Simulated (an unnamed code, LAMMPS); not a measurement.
# Liquid K2CO3 at 1100 K (192 atoms): from LDA to hybrid functionals

Wanted: a ladder of functionals for liquid K2CO3 at 1100 K (192 atoms) at one geometry.

Method: Kohn-Sham DFT, PBE, PAW (set soft_2), plane waves, in the unnamed code.

### Step 1. Set-up

The cell holds 192 atoms: 32 C, 96 O and 64 K. Its edges and angles: a = 15.617 Å, b = 15.617 Å, c = 15.617 Å, α = 90.0°, β = 90.0°, γ = 90.0°. 64 K+, 32 CO3 2- placed at random, at 1.93 g/cm³; overlaps pushed apart, then 10 ps at 1500 K with harmonic planar carbonate ions with charges +1 on C and -1 on O; Joung-Cheatham ions (J. Phys. Chem. B 112, 9020 (2008)); charges of ions scaled by 0.8. Snapshot after 20 ps at 1100 K and fixed volume. The starting density is a measured one.

What the set-up can't give: The starting topology of bonds comes from the classical model, and needn't be the one that DFT or experiment would give. Sampling is at Γ alone, for a cell whose shortest periodic width is 16 Å.

### Step 2. Making the structure

A classical potential supplies the starting structure, since it reaches far longer times than DFT.

This step: classical MD, harmonic planar carbonate ions with charges +1 on C and -1 on O; Joung-Cheatham ions (J. Phys. Chem. B 112, 9020 (2008)); charges of ions scaled by 0.8 (LAMMPS 22 Jul 2025 - Update 4).

in.lmp reads:

```
# liquid K2CO3
units real
atom_style full
boundary p p p
bond_style harmonic
angle_style harmonic
dihedral_style opls
improper_style harmonic
special_bonds lj 0 0 0.5 coul 0 0 0.75
read_data data.lmp
neigh_modify delay 0 every 1 check yes one 4000
comm_modify cutoff 12.0
timestep 0.5
thermo_style custom step time temp pe press density
thermo_modify norm yes
# push overlapping molecules apart
pair_style soft 2.6
pair_coeff * * 0.0
variable a equal ramp(1,60)
fix ad all adapt 1 pair soft a * * v_a
velocity all create 1500 832939 mom yes dist gaussian
fix lim all nve/limit 0.03
fix lan all langevin 1500 1500 50 832940 zero yes
thermo 1000
run 3000 post no
unfix ad
pair_style lj/cut/coul/long 9.0
pair_modify mix arithmetic tail yes
pair_coeff 1 1 0.0860 3.4000   # C
pair_coeff 2 2 0.1553 3.1660   # O
pair_coeff 3 3 0.4297 2.8384   # K
kspace_style pppm 1.0e-4
thermo 100
minimize 1e-5 1e-3 300 3000
# [... 15 lines left out ...]
compute msd all msd com yes
thermo 5000
fix md all nvt temp 1100 1100 100
run 20000 post no
print "== T1100: mean square displacement over the hold $(c_msd[4]:%.2f) A^2"
unfix md
uncompute msd
write_dump all custom T1100.dump id type xs ys zs modify sort id
```

Command:

```
$ lmp -in in.lmp -log none -nocite
```

Numbers of over 12 decimals in the logs are rounded to 6 here.

What it wrote:

```text
LAMMPS (22 Jul 2025 - Update 4)
Reading data file ...
  orthogonal box = (0 0 0) to (15.61726 15.61726 15.61726)
  192 atoms
  orthogonal box = (0 0 0) to (15.61726 15.61726 15.61726)
  96 bonds
  96 angles
  32 impropers
   Step          Time           Temp          PotEng         Press         Density
         0   0              1500           0.014762028    10521.192      1.9279999
      1000   500            1601.4449      2.302551       23725.549      1.9279999
      2000   1000           1490.6089      2.1777613      24733.328      1.9279999
      3000   1500           1441.4106      2.3557288      26184.635      1.9279999
PPPM initialization ...
  G vector (1/distance) = 0.30323202
  grid = 10 10 10
  estimated relative force accuracy = 7.8932394e-05
   Step          Time           Temp          PotEng         Press         Density
[... 14 lines left out ...]
      2000   1000           1486.8058     -46.266308      9548.8927      1.9279999
   Step          Time           Temp          PotEng         Press         Density
      2000   1000           1486.8058     -46.266308      9548.8927      1.9279999
[... 5 lines left out ...]
   Step          Time           Temp          PotEng         Press         Density
[... 4 lines left out ...]
   Step          Time           Temp          PotEng         Press         Density
[... 2 lines left out ...]
     25000   24000          1050.4077     -47.579561      5741.977       1.9279999
     30000   29000          1202.9023     -47.811015      4024.9439      1.9279999
     35000   34000          1067.1899     -47.870945      6834.8196      1.9279999
     37000   36000          1026.1074     -47.659529      4191.0993      1.9279999
== T1100: mean square displacement over the hold 17.66 A^2
```

The input also reads data.lmp (atoms, bonds and types; not printed here).

### Step 3. Plane-wave single point

This run is the reference for what follows, at a cutoff of 420 eV.

input.yaml reads:

```yaml
crystal:
  lattice:
    - [15.61726, 0.0, 0.0]
    - [0.0, 15.61726, 0.0]
    - [0.0, 0.0, 15.61726]
  atoms:
    - { symbol: C, position: [0.21649, 0.63258, 0.75666] }
    - { symbol: O, position: [0.2174, 0.7152, 0.73565] }
    - { symbol: O, position: [0.15675, 0.6132, 0.80071] }
    - { symbol: O, position: [0.2777, 0.58478, 0.75252] }
    - { symbol: C, position: [0.83259, 0.38131, 0.64693] }
    - { symbol: O, position: [0.78832, 0.40126, 0.58228] }
    - { symbol: O, position: [0.91159, 0.36737, 0.62451] }
    - { symbol: O, position: [0.80366, 0.3473, 0.71518] }
    - { symbol: C, position: [0.84847, 0.58005, 0.88399] }
    - { symbol: O, position: [0.8501, 0.50149, 0.92122] }
    - { symbol: O, position: [0.83943, 0.59056, 0.80526] }
    - { symbol: O, position: [0.88792, 0.63456, 0.91977] }
    - { symbol: C, position: [0.45589, 0.541, 0.53068] }
    - { symbol: O, position: [0.38813, 0.52956, 0.5505] }
    - { symbol: O, position: [0.49949, 0.47349, 0.51732] }
    - { symbol: O, position: [0.47042, 0.61585, 0.49528] }
    - { symbol: C, position: [0.48183, 0.09862, 0.14222] }
    - { symbol: O, position: [0.55089, 0.12943, 0.11588] }
    - { symbol: O, position: [0.48047, 0.01084, 0.14108] }
    - { symbol: O, position: [0.41425, 0.14589, 0.16092] }
    - { symbol: C, position: [0.91616, 0.91954, 0.28803] }
    - { symbol: O, position: [0.97736, 0.97504, 0.30861] }
    - { symbol: O, position: [0.91146, 0.84835, 0.32436] }
    - { symbol: O, position: [0.84558, 0.95215, 0.25236] }
    - { symbol: C, position: [0.84455, 0.78828, 0.68733] }
    - { symbol: O, position: [0.88087, 0.75706, 0.62099] }
    - { symbol: O, position: [0.76092, 0.79266, 0.6822] }
    - { symbol: O, position: [0.8873, 0.8235, 0.75187] }
    - { symbol: C, position: [0.96813, 0.8797, 0.06141] }
    - { symbol: O, position: [0.88638, 0.85922, 0.0774] }
    - { symbol: O, position: [0.98461, 0.92574, 0.99245] }
    - { symbol: O, position: [0.01896, 0.81679, 0.07914] }
    [... 154 atom lines left out ...]
    - { symbol: K, position: [0.09744, 0.72654, 0.22022] }
    - { symbol: K, position: [0.83076, 0.21575, 0.52399] }
    - { symbol: K, position: [0.0068, 0.36896, 0.10353] }
    - { symbol: K, position: [0.06616, 0.69226, 0.68688] }
    - { symbol: K, position: [0.47033, 0.30123, 0.22281] }
    - { symbol: K, position: [0.94814, 0.41706, 0.79868] }
kpoints:
  mp_grid: { grid: [1, 1, 1] }
hamiltonian:
  xc: pbe
scf:
  occupations: { method: fixed }
output:
  forces: true
  stress: true
  populations: true
  dos:
    method: { smearing: { sigma: 0.08 } }
    de: 0.1
    projected: { site_lists: { C: [C], K: [K], O: [O] } }
  eigenvalues: true
  write_density: true
  write_potential: true
  volumetric_format: npy
```

Command:

```
$ dft run input.yaml --threads 6 --pin off --max-ram 102400MiB --backend cuda --events-out ev --progress --plain --runs-dir out
```

What it wrote:

```text
Engine: dft, x86_64-unknown-linux-gnu
Pseudopotentials: kind: paw
Pseudopotential: C, paw, valence charge 4, recommended cutoff 420 eV (normal), C.paw
Pseudopotential: O, paw, valence charge 6, recommended cutoff 420 eV (normal), O.paw
Pseudopotential: K, paw, valence charge 9, recommended cutoff 420 eV (normal), K.paw
Functional definition: PBE
  parameter kappa = 0.804
  parameter beta = 0.066725
  exchange = pbe_x(kappa = kappa, mu = beta*pi^2/3)
  correlation = pbe_c(beta = beta)
device memory: the entry about to start is reckoned to put 9.6 GiB on a device that reports 78.6 GiB free
GPU FFT provider: cuFFT
GPU libraries: cuBLAS 13.8.2, cuFFT 12.4.0, cuSOLVER 12.3.4
Crystal: 192 atoms, lattice volume = 3809.031 Å³
Basis set: ecut = 420 eV, 74509 PW (Γ), exchange–correlation on 216×216×216 points (8 copies of the dense FFT grid, shifted against one another)
Bands: 832, of which v1, the nominal top of the filled ones, is band 640 counted from 1 (639 counted from 0)
Symmetry: 1 space group operations
Space group: P1 (ITA 1), of the structure as read, at distance tolerance 1.6e-4 Å
k-points: 1
Non-local potential: C, projectors of the file, l = 0: 2, l = 1: 2, l = 2: 1
Non-local potential: O, projectors of the file, l = 0: 2, l = 1: 2, l = 2: 1
Non-local potential: K, projectors of the file, l = 0: 3, l = 1: 2, l = 2: 2
PAW form: soft (Blöchl's): semilocal exchange-correlation on the pseudo side does not see the compensation charge
PAW one-centre angular grid: C, 110 points (default); XC on 64 Gauss nodes
PAW one-centre angular grid: O, 110 points (default); XC on 64 Gauss nodes
PAW one-centre angular grid: K, 110 points (default); XC on 64 Gauss nodes
Initial density: superposition of atomic densities (neutral atoms: chi_scale 0, normalization atom), corrected by the library's trained network
Initial wavefunctions: pseudopotential atomic-orbital guess
GPU buffer pool allocated for 1259712 grid points (all kernels)
GPU transforms: local potential and band sums: pruned to the plane-wave sphere, on 108×108×108
Functional: x = pbe(κ = 0.804, μ = 0.219515), c = pbe(β = 0.066725)
SCF iter   1: F=—  HF=-160976.546934 eV  |F-HF|=—  |Δ(HF+E_count)|=         —  Δρ=2.82e-3  dr2=6.36e-1  ethr=1.77e-3  ⟨swp⟩=5.0  Hψ=2938  notcnv=0  defer=189
preconditioner: auto → Resta (q_TF=auto, 2.275 Å⁻¹)  ε∞=2.8  [insulator: Δε(μ)=1.730 eV  Ē_g=15.153 eV  n_scr=738 (ndim 8)  ℏωp=20.3 eV  f_vac=0.246  ε∞_Penn≈2.8]
SCF iter   2: F=—  HF=-160976.450645 eV  |F-HF|=—  |Δ(HF+E_count)|=   9.63e-2  Δρ=1.50e-3  dr2=1.55e-1  ethr=4.97e-5  ⟨swp⟩=2.0  Hψ=1533  notcnv=0  defer=190
SCF iter   3: F=—  HF=-160976.445783 eV  |F-HF|=—  |Δ(HF+E_count)|=   4.86e-3  Δρ=7.43e-4  dr2=5.55e-2  ethr=1.21e-5  ⟨swp⟩=3.0  Hψ=1227  notcnv=0  defer=190
SCF iter   4: F=—  HF=-160976.436852 eV  |F-HF|=—  |Δ(HF+E_count)|=   8.93e-3  Δρ=3.66e-4  dr2=7.51e-3  ethr=4.34e-6  ⟨swp⟩=3.0  Hψ=1226  notcnv=0  defer=190
SCF iter   5: F=—  HF=-160976.436354 eV  |F-HF|=—  |Δ(HF+E_count)|=   4.98e-4  Δρ=2.01e-4  dr2=1.42e-3  ethr=5.87e-7  ⟨swp⟩=3.0  Hψ=1535  notcnv=0  defer=190
SCF iter   6: F=—  HF=-160976.438197 eV  |F-HF|=—  |Δ(HF+E_count)|=   1.84e-3  Δρ=7.65e-5  dr2=2.16e-4  ethr=1.11e-7  ⟨swp⟩=3.0  Hψ=1250  notcnv=0  defer=190
SCF iter   7: F=—  HF=-160976.436564 eV  |F-HF|=—  |Δ(HF+E_count)|=   1.63e-3  Δρ=3.62e-5  dr2=4.68e-5  ethr=1.68e-8  ⟨swp⟩=3.0  Hψ=1361  notcnv=0  defer=190
SCF iter   8: F=—  HF=-160976.443374 eV  |F-HF|=—  |Δ(HF+E_count)|=   6.81e-3  Δρ=1.22e-5  dr2=5.46e-6  ethr=3.66e-9  ⟨swp⟩=3.0  Hψ=1450  notcnv=0  defer=186
SCF iter   9: F=—  HF=-160976.443379 eV  |F-HF|=—  |Δ(HF+E_count)|=   4.47e-6  Δρ=4.54e-6  dr2=7.96e-7  ethr=4.26e-10  ⟨swp⟩=3.0  Hψ=1221  notcnv=0  defer=186
SCF iter  10: F=—  HF=-160976.443379 eV  |F-HF|=—  |Δ(HF+E_count)|=   5.79e-7  Δρ=2.60e-6  dr2=2.35e-7  ethr=6.22e-11  ⟨swp⟩=3.0  Hψ=1223  notcnv=0  defer=187
SCF iter  11: F=-160976.443379 eV  HF=-160976.443379 eV  |F-HF|=1.51e-8  |Δ(HF+E_count)|=   2.95e-8  Δρ=6.69e-7  dr2=1.82e-8  ethr=7.81e-12  ⟨swp⟩=22.0  Hψ=8050  notcnv=0
SCF 1 converged in 11 iterations: F = -160976.443379 eV  dr2 = 1.82e-8
  greatest PAW one-centre occupation: 0.988 electrons in one spin orbital (limit 2), on the K atom at site 183 (counted from 0), in its partial waves of l = 0
WARN: The input density's exchange-correlation potential varies sharply where the density is thin. Do not read a vacuum level from v_tot or v_xc, or from such a field of the output density. On a cell that repeats whose density bears no net charge and no dipole along the vacuum's axis use v_es (v_loc + v_h of the components); [...]
SCF converged after 11 iterations
Free energy (F): -160976.443379 eV
Harris-Foulkes:  -160976.443379 eV  (|F-HF|=1.51e-8)
Internal energy: -160976.443379 eV  (E = F + TS)
E sigma→0 (E₀):  -160976.443379 eV
Fermi energy:    3.718700 eV
--- Per-component energies (eV) ---
  E_band       = -10941.483194
  E_kinetic    = 36177.012133
  E_local      = -102689.721362  (includes V_loc(G=0)·N_el)
  E_nonlocal   = 6327.126947
  E_hartree    = 38155.157590
  E_xc         = -17300.625773
  E_vxc        = -21528.217126  (∫ρ·V_xc dr)
  E_paw        = -68429.631203  (= ΣΔE_a)
  E_vpaw       = -5538.236426  (= ΣTr[D̂ρ^β])
  E_aug_tail   = 0.238425  (compensation charges beyond the density's cutoff)
  E_ewald      = -53216.000137
  E_smearing   = -0.000000  (= −TS)
  E_closure    = -0.000000  (closes the sum)
  Σ components = -160976.443379   (vs F -160976.443379, Δ=0.00e0)
--- Forces (eV/Å), atoms counted from 1 ---
  atom   1  C      0.49016667     5.63166840     0.72594496
  atom   2  O      1.35292743     0.31791487    -2.08144172
  atom   3  O     -6.82627962    -2.62837768     3.64775479
  atom   4  O      5.21833195    -3.18075850    -2.27513284
  atom   5  C      1.46492724    -3.74527838    -2.08446556
  atom   6  O     -3.46484798     1.86275746    -0.96008232
  atom   7  O      2.48340468     0.20048653     1.26730324
  atom   8  O     -0.97920085     0.77790249     1.93105926
  atom   9  C      1.12050049    -6.59405327    -2.38335348
  atom  10  O     -0.97374750     0.38690529    -0.36558766
  atom  11  O     -2.64130877    -0.71954661    -3.22174485
  atom  12  O      3.66627106     7.40239501     6.21461260
  atom  13  C      8.93054333     2.43683634    -6.59926572
  atom  14  O    -16.14661667    -2.44769764     7.02344043
[...]
atom 191  K     -0.00475299    -0.37634431    -0.06889808
  atom 192  K      0.14521896    -0.22619877     0.05736742
  max |Σ_I F_I| component: 7.27e-5 eV/Å
--- Stress (GPa, compression-positive) ---
        4.313509       0.417290       0.288668
        0.417291       3.639055      -0.656563
        0.288668      -0.656563       4.087969
  P = ⅓ Tr σ = 4.0135 GPa (40.135 kbar)
--- Band table (eV) ---
  k-point 0: bands = ["-27.9313", "-27.9017", "-27.7360", "-27.7250", [... 816 levels ...], "10.1563", "10.1601", "10.1818", "10.1892", "10.2092", "10.2285", "10.2421", "10.2520", "10.2613", "10.2939", "10.3016", "10.3219"]
--- Löwdin populations: 192 sites ---
  site symbol       q [e]
     0      C      3.3589
     1      O      6.7300
     2      O      6.6092
[...]
191      K      8.1545
  spilling = 0.008423 (of n_electrons = 1280.000000)
```

The job ended after 6.3 s (1 × NVIDIA H100 80GB HBM3 with 6 threads of AMD EPYC 7R13 (Zen 3), shared host; peak memory 1.5 GiB; 12 s of CPU time).

The column dr2 measures how far the density is from self-consistency, as an energy; F and HF (Harris–Foulkes) agree once it is small.

That memory is the host's; the program planned up to 9.6 GiB on the GPU.

The program notes that the exchange-correlation potential is rough where the density is thin.

The run gave:

| Property | Result |
| --- | --- |
| free energy | -160976.4434 eV |
| free energy per atom | -838.4190 eV/atom |
| SCF cycles | 11 |
| pressure | 4.014 GPa |
| r.m.s. force component | 2.318 eV/Å |
| longest force | 17.78 eV/Å |
| Fermi energy | 3.719 eV |
| gap (highest filled to lowest empty level) | 1.448 eV |
| spilling of the projection | 0.008423 |

The r.m.s. force component of 2.3 eV/Å and the pressure of 4.0 GPa set the scale for the differences below.

(Continued in part 2 of 4.)

[Logs are printed without paths, hosts, clocks, repeated set-up lines and the standing remarks that a program may print on its own settings, such as how far it seeks lower states.]

[Hosts, paths, dates, database ids (printed as entryN), source tags and the programs' standing remarks are cut or masked in the printed files.]
